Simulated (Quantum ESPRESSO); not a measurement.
# Grüneisen parameters and expansion of ZrO2 (Fm-3m), part 4 of 8

Which modes of ZrO2 drive its thermal expansion?

Quantum ESPRESSO 7.5; DFT LDA, scalar-relativistic, plane waves, PseudoDojo norm-conserving pseudopotentials.

So far. Step 3 (Finding the static equilibrium): After the last step pw.x solved the final cell once more on a basis chosen for it, which moves the energy without moving the atoms. Step 4 (Ground state at this cell): On a basis chosen for the relaxed cell the pressure is -0.02 GPa, small enough for phonons.

The database entry behind the starting cell differs from later determinations by our own check (about 0.5 % short), so it need not match the best structure at ambient conditions.

## (5) Born charges and dielectric tensor

In a polar crystal the Born charges and ε∞ give the long-range dipole term that a finite supercell misses. They are those of this k-mesh and were not tested on a denser one; where the gap is small they converge slowly, and the LO modes with them.

ph.in

```
phonons
&INPUTPH
  prefix = 'x'
  outdir = './tmp'
  fildyn = 'x.dyn'
  tr2_ph = 1.0d-18
  epsil  = .true.
/
0.000000000 0.000000000 0.000000000
```

scf.in

```
&CONTROL
  calculation = 'scf'
  prefix      = 'x'
  outdir      = './tmp'
  pseudo_dir  = './pseudo'
  tprnfor     = .true.
  tstress     = .true.
/
&SYSTEM
  ibrav       = 0
  nat         = 3
  ntyp        = 2
  ecutwfc     = 84.0
  occupations = 'fixed'
  nbnd        = 14
/
&ELECTRONS
  conv_thr         = 1.0d-12
  mixing_beta      = 0.7
  electron_maxstep = 100
/
ATOMIC_SPECIES
 Zr     91.2240  Zr.upf
 O      15.9990  O.upf
CELL_PARAMETERS angstrom
     0.000000000    2.512082931    2.512082931
     2.512082931    0.000000000    2.512082931
     2.512082931    2.512082931    0.000000000
ATOMIC_POSITIONS crystal
 Zr     0.000000000   0.000000000   0.000000000
 O      0.250000000   0.250000000   0.250000000
 O      0.750000000   0.750000000   0.750000000
K_POINTS automatic
 8 8 8 0 0 0
```

On the command line:

```sh
$ OMP_NUM_THREADS=1 mpirun -n 8 ph.x -nk 8 -in ph.in > ph.out
```

The log of the run:

```text
[banner, memory and clock lines left out]
Program PHONON v.7.5

     ./tmp/x.save/

     IMPORTANT: XC functional enforced from input :
     Exchange-correlation= PW
                           (   1   4   0   0   0   0   0)
     Any further DFT definition will be discarded
     Please, verify this is what you really want

     G-vector sticks info

     Reading collected, re-writing distributed wavefunctions in ./tmp/

     Number and degeneracy of irreps per q-point
       N         xq(1)         xq(2)         xq(3)   N irreps
       1   0.000000000   0.000000000   0.000000000       3
        3   3   3

     Calculation of q =    0.0000000   0.0000000   0.0000000

     phonons

     bravais-lattice index     =            0
     lattice parameter (alat)  =       6.7135  a.u.
     unit-cell volume          =     213.9580 (a.u.)^3
     number of atoms/cell      =            3
     number of atomic types    =            2
     kinetic-energy cut-off    =      84.0000  Ry
     charge density cut-off    =     336.0000  Ry
     convergence threshold     =      1.0E-18
     beta                      =       0.7000
     number of iterations used =            4
     Exchange-correlation= PW
                           (   1   4   0   0   0   0   0)

     celldm(1)=    6.71348  celldm(2)=    0.00000  celldm(3)=    0.00000
     celldm(4)=    0.00000  celldm(5)=    0.00000  celldm(6)=    0.00000

     crystal axes: (cart. coord. in units of alat)
               a(1) = (  0.0000  0.7071  0.7071 )
               a(2) = (  0.7071  0.0000  0.7071 )
               a(3) = (  0.7071  0.7071  0.0000 )

     reciprocal axes: (cart. coord. in units 2 pi/alat)
               b(1) = ( -0.7071  0.7071  0.7071 )
               b(2) = (  0.7071 -0.7071  0.7071 )
               b(3) = (  0.7071  0.7071 -0.7071 )

     Atoms inside the unit cell:

     Cartesian axes

     site n.  atom      mass           positions (alat units)
        1  Zr     91.2240   tau(    1) = (    0.00000    0.00000    0.00000  )
        2  O      15.9990   tau(    2) = (    0.35355    0.35355    0.35355  )
        3  O      15.9990   tau(    3) = (    1.06066    1.06066    1.06066  )

     Computing dynamical matrix for
                    q = (   0.0000000   0.0000000   0.0000000 )

     49 Sym.Ops. (with q -> -q+G )

     G cutoff =  383.5970  (  22219 G-vectors)     FFT grid: ( 40, 40, 40)
     number of k points=    29
                       cart. coord. in units 2pi/alat
        k(    1) = (   0.0000000   0.0000000   0.0000000), wk =   0.0039062
        k(    2) = (   0.0883883   0.0883883  -0.0883883), wk =   0.0312500
        k(    3) = (   0.1767767   0.1767767  -0.1767767), wk =   0.0312500
        k(    4) = (   0.2651650   0.2651650  -0.2651650), wk =   0.0312500
        k(    5) = (  -0.3535534  -0.3535534   0.3535534), wk =   0.0156250
        k(    6) = (   0.1767767   0.0000000   0.0000000), wk =   0.0234375
        k(    7) = (   0.2651650   0.0883883  -0.0883883), wk =   0.0937500
        k(    8) = (   0.3535534   0.1767767  -0.1767767), wk =   0.0937500
        k(    9) = (  -0.2651650  -0.4419417   0.4419417), wk =   0.0937500
        k(   10) = (  -0.1767767  -0.3535534   0.3535534), wk =   0.0937500
        k(   11) = (  -0.0883883  -0.2651650   0.2651650), wk =   0.0937500
        k(   12) = (   0.0000000  -0.1767767   0.1767767), wk =   0.0468750
        k(   13) = (   0.3535534   0.0000000   0.0000000), wk =   0.0234375
        k(   14) = (   0.4419417   0.0883883  -0.0883883), wk =   0.0937500
        k(   15) = (  -0.1767767  -0.5303301   0.5303301), wk =   0.0937500
        k(   16) = (  -0.0883883  -0.4419417   0.4419417), wk =   0.0937500
[...]
k(   22) = (   0.3535534   0.1767767   0.0000000), wk =   0.0937500
        k(   23) = (  -0.2651650  -0.4419417   0.6187184), wk =   0.1875000
        k(   24) = (  -0.1767767  -0.3535534   0.5303301), wk =   0.0937500
        k(   25) = (  -0.1767767  -0.5303301   0.7071068), wk =   0.0937500
        k(   26) = (  -0.0883883  -0.4419417   0.6187184), wk =   0.1875000
        k(   27) = (   0.0000000  -0.3535534   0.5303301), wk =   0.0937500
        k(   28) = (  -0.7071068   0.1767767  -0.0000000), wk =   0.0468750
        k(   29) = (  -0.7071068   0.3535534   0.0000000), wk =   0.0234375

     PseudoPot. # 1 for Zr read from file:
     ./pseudo/Zr.upf
     Pseudo is Norm-conserving + core correction, Zval = 12.0
     Using radial grid of 1584 points,  6 beta functions with:
                l(1) =   0
                l(2) =   0
                l(3) =   1
                l(4) =   1
                l(5) =   2
                l(6) =   2

     PseudoPot. # 2 for O  read from file:
     ./pseudo/O.upf
     Pseudo is Norm-conserving + core correction, Zval =  6.0
     Using radial grid of  926 points,  5 beta functions with:
                l(1) =   0
                l(2) =   0
                l(3) =   1
                l(4) =   1
                l(5) =   2

     Mode symmetry, O_h (m-3m)  point group:

     Electric field:
     Dielectric constant
     Born effective charges as d Force / d E

     Atomic displacements:
     There are    3 irreducible representations

     Representation     1      3 modes -  To be done

     Representation     2      3 modes -  To be done

     Representation     3      3 modes -  To be done

     Alpha used in Ewald sum =   2.8000

     Electric Fields Calculation

      thresh= 1.000E-02 alpha_mix =  0.700 |ddv_scf|^2 =  3.518E-08

      thresh= 1.876E-05 alpha_mix =  0.700 |ddv_scf|^2 =  1.668E-09

      thresh= 4.084E-06 alpha_mix =  0.700 |ddv_scf|^2 =  7.310E-11

      thresh= 8.550E-07 alpha_mix =  0.700 |ddv_scf|^2 =  1.388E-12

      thresh= 1.178E-07 alpha_mix =  0.700 |ddv_scf|^2 =  4.122E-14

      thresh= 2.030E-08 alpha_mix =  0.700 |ddv_scf|^2 =  5.872E-17

      thresh= 7.663E-10 alpha_mix =  0.700 |ddv_scf|^2 =  2.974E-18

      thresh= 1.725E-10 alpha_mix =  0.700 |ddv_scf|^2 =  1.107E-20

     End of electric fields calculation

          Dielectric constant in cartesian axis

          (       5.770302382      -0.000000000       0.000000000 )
          (      -0.000000000       5.770302382      -0.000000000 )
          (      -0.000000000       0.000000000       5.770302382 )

          Effective charges (d Force / dE) in cartesian axis without acoustic sum rule applied (asr)

           atom    1  Zr    Mean Z*:        5.74225
      Ex  (        5.74225       -0.00000       -0.00000 )
      Ey  (       -0.00000        5.74225       -0.00000 )
      Ez  (       -0.00000       -0.00000        5.74225 )
           atom    2  O     Mean Z*:       -2.87103
      Ex  (       -2.87103       -0.00000        0.00000 )
      Ey  (        0.00000       -2.87103        0.00000 )
      Ez  (        0.00000        0.00000       -2.87103 )
           atom    3  O     Mean Z*:       -2.87103
      Ex  (       -2.87103        0.00000       -0.00000 )
      Ey  (        0.00000       -2.87103        0.00000 )
      Ez  (       -0.00000        0.00000       -2.87103 )

          Effective charges Sum: Mean:        0.00020
              0.00020        0.00000       -0.00000
             -0.00000        0.00020        0.00000
             -0.00000        0.00000        0.00020

          Effective charges (d Force / dE) in cartesian axis with asr applied:
           atom    1  Zr    Mean Z*:        5.74218
      E*x (        5.74218       -0.00000        0.00000 )
      E*y (       -0.00000        5.74218       -0.00000 )
      E*z (        0.00000       -0.00000        5.74218 )
           atom    2  O     Mean Z*:       -2.87109
      E*x (       -2.87109        0.00000        0.00000 )
      E*y (        0.00000       -2.87109        0.00000 )
      E*z (        0.00000       -0.00000       -2.87109 )
           atom    3  O     Mean Z*:       -2.87109
      E*x (       -2.87109        0.00000       -0.00000 )
      E*y (        0.00000       -2.87109       -0.00000 )
      E*z (       -0.00000        0.00000       -2.87109 )

     Representation #   1 modes #   1   2   3

     Self-consistent Calculation

      thresh= 1.000E-02 alpha_mix =  0.700 |ddv_scf|^2 =  1.091E-06

      thresh= 1.045E-04 alpha_mix =  0.700 |ddv_scf|^2 =  3.608E-08

      thresh= 1.900E-05 alpha_mix =  0.700 |ddv_scf|^2 =  6.010E-11

      thresh= 7.752E-07 alpha_mix =  0.700 |ddv_scf|^2 =  5.894E-13

      thresh= 7.677E-08 alpha_mix =  0.700 |ddv_scf|^2 =  4.644E-15

      thresh= 6.815E-09 alpha_mix =  0.700 |ddv_scf|^2 =  2.021E-17

      thresh= 4.496E-10 alpha_mix =  0.700 |ddv_scf|^2 =  8.056E-19

     End of self-consistent calculation

     Convergence has been achieved

     Representation #   2 modes #   4   5   6

     Self-consistent Calculation

      thresh= 1.000E-02 alpha_mix =  0.700 |ddv_scf|^2 =  4.895E-07

[...]
End of self-consistent calculation

     Convergence has been achieved

     Representation #   3 modes #   7   8   9

     Self-consistent Calculation

      thresh= 1.000E-02 alpha_mix =  0.700 |ddv_scf|^2 =  1.156E-06

      thresh= 1.075E-04 alpha_mix =  0.700 |ddv_scf|^2 =  9.189E-08

      thresh= 3.031E-05 alpha_mix =  0.700 |ddv_scf|^2 =  6.462E-10

      thresh= 2.542E-06 alpha_mix =  0.700 |ddv_scf|^2 =  2.722E-12

      thresh= 1.650E-07 alpha_mix =  0.700 |ddv_scf|^2 =  1.522E-14

      thresh= 1.234E-08 alpha_mix =  0.700 |ddv_scf|^2 =  1.724E-16

      thresh= 1.313E-09 alpha_mix =  0.700 |ddv_scf|^2 =  3.796E-18

      thresh= 1.948E-10 alpha_mix =  0.700 |ddv_scf|^2 =  4.786E-20

     End of self-consistent calculation

     Convergence has been achieved

     Number of q in the star =    1
     List of q in the star:
          1   0.000000000   0.000000000   0.000000000

          Dielectric constant in cartesian axis

          (       5.770302382      -0.000000000       0.000000000 )
          (      -0.000000000       5.770302382      -0.000000000 )
          (      -0.000000000       0.000000000       5.770302382 )

          Effective charges (d Force / dE) in cartesian axis without acoustic sum rule applied (asr)

           atom    1  Zr    Mean Z*:        5.74225
      Ex  (        5.74225       -0.00000       -0.00000 )
      Ey  (       -0.00000        5.74225       -0.00000 )
      Ez  (       -0.00000       -0.00000        5.74225 )
           atom    2  O     Mean Z*:       -2.87103
      Ex  (       -2.87103       -0.00000        0.00000 )
      Ey  (        0.00000       -2.87103        0.00000 )
      Ez  (        0.00000        0.00000       -2.87103 )
           atom    3  O     Mean Z*:       -2.87103
      Ex  (       -2.87103        0.00000       -0.00000 )
      Ey  (        0.00000       -2.87103        0.00000 )
      Ez  (       -0.00000        0.00000       -2.87103 )

          Effective charges Sum: Mean:        0.00020
              0.00020        0.00000       -0.00000
             -0.00000        0.00020        0.00000
             -0.00000        0.00000        0.00020

          Effective charges (d Force / dE) in cartesian axis with asr applied:
           atom    1  Zr    Mean Z*:        5.74218
      E*x (        5.74218       -0.00000        0.00000 )
      E*y (       -0.00000        5.74218       -0.00000 )
      E*z (        0.00000       -0.00000        5.74218 )
           atom    2  O     Mean Z*:       -2.87109
      E*x (       -2.87109        0.00000        0.00000 )
      E*y (        0.00000       -2.87109        0.00000 )
      E*z (        0.00000       -0.00000       -2.87109 )
           atom    3  O     Mean Z*:       -2.87109
      E*x (       -2.87109        0.00000       -0.00000 )
      E*y (        0.00000       -2.87109       -0.00000 )
      E*z (       -0.00000        0.00000       -2.87109 )

     Diagonalizing the dynamical matrix

     q = (    0.000000000   0.000000000   0.000000000 )

 **************************************************************************
     freq (    1) =      -0.018606 [THz] =      -0.620613 [cm-1]
     freq (    2) =      -0.018606 [THz] =      -0.620613 [cm-1]
     freq (    3) =      -0.018606 [THz] =      -0.620613 [cm-1]
     freq (    4) =       7.946656 [THz] =     265.071899 [cm-1]
     freq (    5) =       7.946656 [THz] =     265.071899 [cm-1]
     freq (    6) =       7.946656 [THz] =     265.071899 [cm-1]
     freq (    7) =      17.474029 [THz] =     582.870867 [cm-1]
     freq (    8) =      17.474029 [THz] =     582.870867 [cm-1]
     freq (    9) =      17.474029 [THz] =     582.870867 [cm-1]
 **************************************************************************

     Mode symmetry, O_h (m-3m)  point group:

     freq (   1-   3) =         -0.6  [cm-1]   --> T_1u G_15  G_4- I
     freq (   4-   6) =        265.1  [cm-1]   --> T_1u G_15  G_4- I
     freq (   7-   9) =        582.9  [cm-1]   --> T_2g G_25' G_5+ R
```

Elapsed: 99 s, on 8 MPI ranks of Arm Neoverse V1, shared host; 13 min of CPU time.

ε∞:

```
5.77 0.00 0.00
0.00 5.77 0.00
0.00 0.00 5.77
```

Born charge (rows field, columns displacement), before the sum rule (e), principal values of the symmetric part by kind of site:

| atom | atoms with these values | low | middle | high | mean |
| --- | --- | --- | --- | --- | --- |
| Zr1 | 1 | 5.74 | 5.74 | 5.74 | 5.74 |
| O2 | 2 | -2.87 | -2.87 | -2.87 | -2.87 |

In full for Zr1:

```
5.74 0.00 0.00
0.00 5.74 0.00
0.00 0.00 5.74
```

The Born charges sum to zero within 1.9e-4 e; the rest is removed before use. Acoustic frequencies in this log differ from zero by the error of the sum rule, which ph.x does not impose.

[end of part 4 of 8]

[Logs are printed without paths, hosts, clocks, repeated set-up lines and the standing remarks that a program may print on its own settings, such as how far it seeks lower states.]

[Hosts, paths, dates, database ids (printed as entryN), source tags and the programs' standing remarks are cut or masked in the printed files.]

[A step with changed settings may run another functional than the one named; its input shows which.]

[Of the runs on displaced cells, only some may be shown.]
